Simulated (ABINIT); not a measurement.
# Zero-point renormalisation of the gap of LiF (Griceite) by perturbation theory, part 3 of 3

How far do phonons shift the band edges of LiF (Griceite), and how fast does the sum over wavevectors converge?

ABINIT 10.8.3; DFT LDA, scalar-relativistic, plane waves, PseudoDojo norm-conserving pseudopotentials.

So far. Step 8 (The electron–phonon self-energy, k-mesh 24×24×24, fine …): On the mass shell the zero-point shift moves by -2 meV from the mesh before. The band edge has moved to another point of the mesh, so part of the change comes from another state. Step 9 (Self-energy, k-mesh 32×32×32, fine mesh 32×32×32): On the mass shell the zero-point shift moves by +10 meV from the mesh before. The band edge has moved to another point of the mesh, so part of the change comes from another state.

### Step 13. Bands for the sum

A run of this session that gave no result, listed at the end.

File nscf4_45.abi:

```
# bands on the mesh of the sum
iscf -2
getden_filepath "gso_DEN"
tolwfr 1.0d-16
nbdbuf 4
prtwf 1

# basis, mesh and filling
ecut 42.0
ngkpt 4 4 4
nshiftk 1
shiftk 0.0 0.0 0.0
istwfk *1
occopt 1
nband 49
nstep 100
diemac 9.0
prtebands 0
prtgsr 0

# cell and atoms
acell 3*1.0 Angstrom
rprim 
    -2.014 0.0 2.014
    0.0 2.014 2.014
    -2.014 2.014 0.0
ntypat 2
znucl 3 9
natom 2
typat 1 2
xred 
    0.0 0.0 0.0
    0.5 0.5 0.5
pp_dirpath "./pseudo"
pseudos "Li.upf, F.upf"
```

On the command line:

```sh
OMP_NUM_THREADS=1 mpirun -n 4 abinit nscf4_45.abi > nscf4_45.log
```

Log:

```text
- input  file    -> nscf4_45.abi
- output file    -> nscf4_45.abo
- root for input  files -> nscf4_45i
- root for output files -> nscf4_45o

 Symmetries : space group Fm -3 m (#225); Bravais cF (face-center cubic)
================================================================================
 Values of the parameters that define the memory need of the present run
     intxc =       0    ionmov =       0      iscf =      -2    lmnmax =       5
     lnmax =       5     mgfft =      32  mpssoang =       3    mqgrid =    3001
     natom =       2  nloc_mem =       1    nspden =       1   nspinor =       1
    nsppol =       1      nsym =      48    n1xccc =    2501    ntypat =       2
    occopt =       1   xclevel =       1
-    mband =          49        mffmem =           1         mkmem =           2
       mpw =        1459          nfft =       32768          nkpt =           8
================================================================================
================================================================================

--------------------------------------------------------------------------------
------------- Echo of variables that govern the present computation ------------
--------------------------------------------------------------------------------
-
- outvars: echo of selected default values
-   iomode0 =  0 , fftalg0 =312 , wfoptalg0 =  0
-
- outvars: echo of global parameters not present in the input file
-  max_nthreads =    1
-
 -outvars: echo values of preprocessed input variables --------
            acell      1.8897261259E+00  1.8897261259E+00  1.8897261259E+00 Bohr
              amu      6.94100000E+00  1.89984032E+01
           diemac      9.00000000E+00
             ecut      4.20000000E+01 Hartree
-          fftalg         312
             iscf          -2
           istwfk        1    0    1    0    0    0    1    0
              ixc       -1012
              kpt      0.00000000E+00  0.00000000E+00  0.00000000E+00
                       2.50000000E-01  0.00000000E+00  0.00000000E+00
                       5.00000000E-01  0.00000000E+00  0.00000000E+00
                       2.50000000E-01  2.50000000E-01  0.00000000E+00
                       [...]
         kptrlatt        4    0    0      0    4    0      0    0    4
          kptrlen      2.15294692E+01
P           mkmem           2
            natom           2
            nband          49
           nbdbuf           4
            ngfft          32      32      32
             nkpt           8
            nstep         100
             nsym          48
           ntypat           2
        prtebands           0
           prtgsr           0
            rprim     -2.0140000000E+00  0.0000000000E+00  2.0140000000E+00
[...]
spgroup         225
           symrel      1  0  0   0  1  0   0  0  1      -1  0  0   0 -1  0   0  0 -1
                       0 -1  1   0 -1  0   1 -1  0       0  1 -1   0  1  0  -1  1  0
                      -1  0  0  -1  0  1  -1  1  0       1  0  0   1  0 -1   1 -1  0
                       0  1 -1   1  0 -1   0  0 -1       0 -1  1  -1  0  1   0  0  1
                       [...]
           tolwfr      1.00000000E-16
            typat      1  2
              wtk        0.01563    0.12500    0.06250    0.09375    0.37500    0.18750
                         0.04688    0.09375
           xangst      0.0000000000E+00  0.0000000000E+00  0.0000000000E+00
[...]
xcart      0.0000000000E+00  0.0000000000E+00  0.0000000000E+00
[...]
xred      0.0000000000E+00  0.0000000000E+00  0.0000000000E+00
[...]
znucl        3.00000    9.00000

================================================================================

 chkinp: Checking input parameters for consistency.

================================================================================
== DATASET  1 ==================================================================
-   mpi_nproc: 4, omp_nthreads: 1 (-1 if OMP is not activated)

--- !DatasetInfo
iteration_state: {dtset: 1, }
dimensions: {natom: 2, nkpt: 8, mband: 49, nsppol: 1, nspinor: 1, nspden: 1, mpw: 1459, }
cutoff_energies: {ecut:  42.0, pawecutdg:  -1.0, }
electrons: {nelect:   1.00000000E+01, charge:   0.00000000E+00, occopt:   1.00000000E+00, tsmear:   1.00000000E-02, }
meta: {optdriver: 0, ionmov: 0, optcell: 0, iscf: -2, paral_kgb: 0, }
...

 mkfilename: getden from: gso_DEN

 Real(R)+Recip(G) space primitive vectors, cartesian coordinates (Bohr,Bohr^-1):
 R(1)= -3.8059084  0.0000000  3.8059084  G(1)= -0.1313747 -0.1313747  0.1313747
 R(2)=  0.0000000  3.8059084  3.8059084  G(2)=  0.1313747  0.1313747  0.1313747
 R(3)= -3.8059084  3.8059084  0.0000000  G(3)= -0.1313747  0.1313747 -0.1313747
 Unit cell volume ucvol=  1.1025670E+02 bohr^3
 Angles (23,13,12)=  6.00000000E+01  6.00000000E+01  6.00000000E+01 degrees

 getcut: wavevector=  0.0000  0.0000  0.0000  ngfft=  32  32  32
         ecut(hartree)=     42.000   => boxcut(ratio)=   2.03792

--- Pseudopotential description ------------------------------------------------
- pspini: atom type   1  psp file is ./pseudo/Li.upf

- pspini: atom type   2  psp file is ./pseudo/F.upf
- pspatm: opening atomic psp file    ./pseudo/F.upf
- F Generated using ONCVPSP code by D. R. Hamann
-  9.00000   7.00000  201202                  znucl, zion, pspdat
12 -1012 2 -1 824                             pspcod,pspxc,lmax,lloc,mmax
     nproj     2     2     1
  pspatm : epsatm=    4.94580260
         --- l  ekb(1:nproj) -->
             0    6.487052    1.061847
             1   -4.029087   -1.312559
             2   -2.364936
 pspatm: atomic psp has been read  and splines computed

--------------------------------------------------------------------------------

================================================================================
```

It took 10 s on 4 MPI ranks of Intel Xeon at 2.80GHz (Skylake/Cascade Lake), shared host; peak memory 0.06 GiB.

The run was cut off at its time limit.

### Step 14. Results

| Item | Value |
| --- | --- |
| Kohn–Sham gap | 8.86 eV |
| zero-point shift of the gap, 4×4×4 wavevectors | -1869 meV on the mass shell, -1240 meV linearised |
| zero-point shift of the gap, 8×8×8 wavevectors | -1406 meV on the mass shell, -701 meV linearised |
| zero-point shift of the gap, 16×16×16 wavevectors | -1251 meV on the mass shell, -463 meV linearised |
| zero-point shift of the gap, 24×24×24 wavevectors | -1253 meV on the mass shell, -374 meV linearised |
| zero-point shift of the gap, 32×32×32 wavevectors | -1243 meV on the mass shell, -336 meV linearised |
| shift at 300 K, densest mesh | -1454 meV |

Zero-point motion shifts the gap of LiF (Griceite) by -1243 meV on the densest mesh, 14 % of the Kohn–Sham gap, and heating to 300 K adds -211 meV. The cell is of space group Fm-3m, at a pressure of -7 GPa at this level. On the densest mesh the valence top moves by +777 meV and the conduction bottom by -466 meV at 0 K. The last refinement of the mesh changed the shift by +10 meV, which is small against the shift. A quasiparticle weight far from one shows that the linearised equation is unreliable here; the on-shell value is the steadier one. The Fröhlich pole makes the plain sum converge as a + b/N at large N. The last two meshes, N = 16 and 24, extrapolate to a = -1255 meV, against -1243 meV with the analytic term on the densest mesh; coarser meshes do not yet follow the law. On the 4×4×4, 8×8×8 and 24×24×24 mesh the band edge falls on another point than on the densest one, so the state is not quite the same. Thermal expansion and anharmonic terms are left out, and cutoffs and meshes are modest. On the mass shell means the self-energy taken at the Kohn–Sham level; linearised means that value times the weight Z.

[Launcher and loader lines and one remark on files are left out of these logs.]

[Logs are printed without paths, hosts, clocks, repeated set-up lines and the standing remarks that a program may print on its own settings, such as how far it seeks lower states.]

[Hosts, paths, dates, database ids (printed as entryN), source tags and the programs' standing remarks are cut or masked in the printed files.]
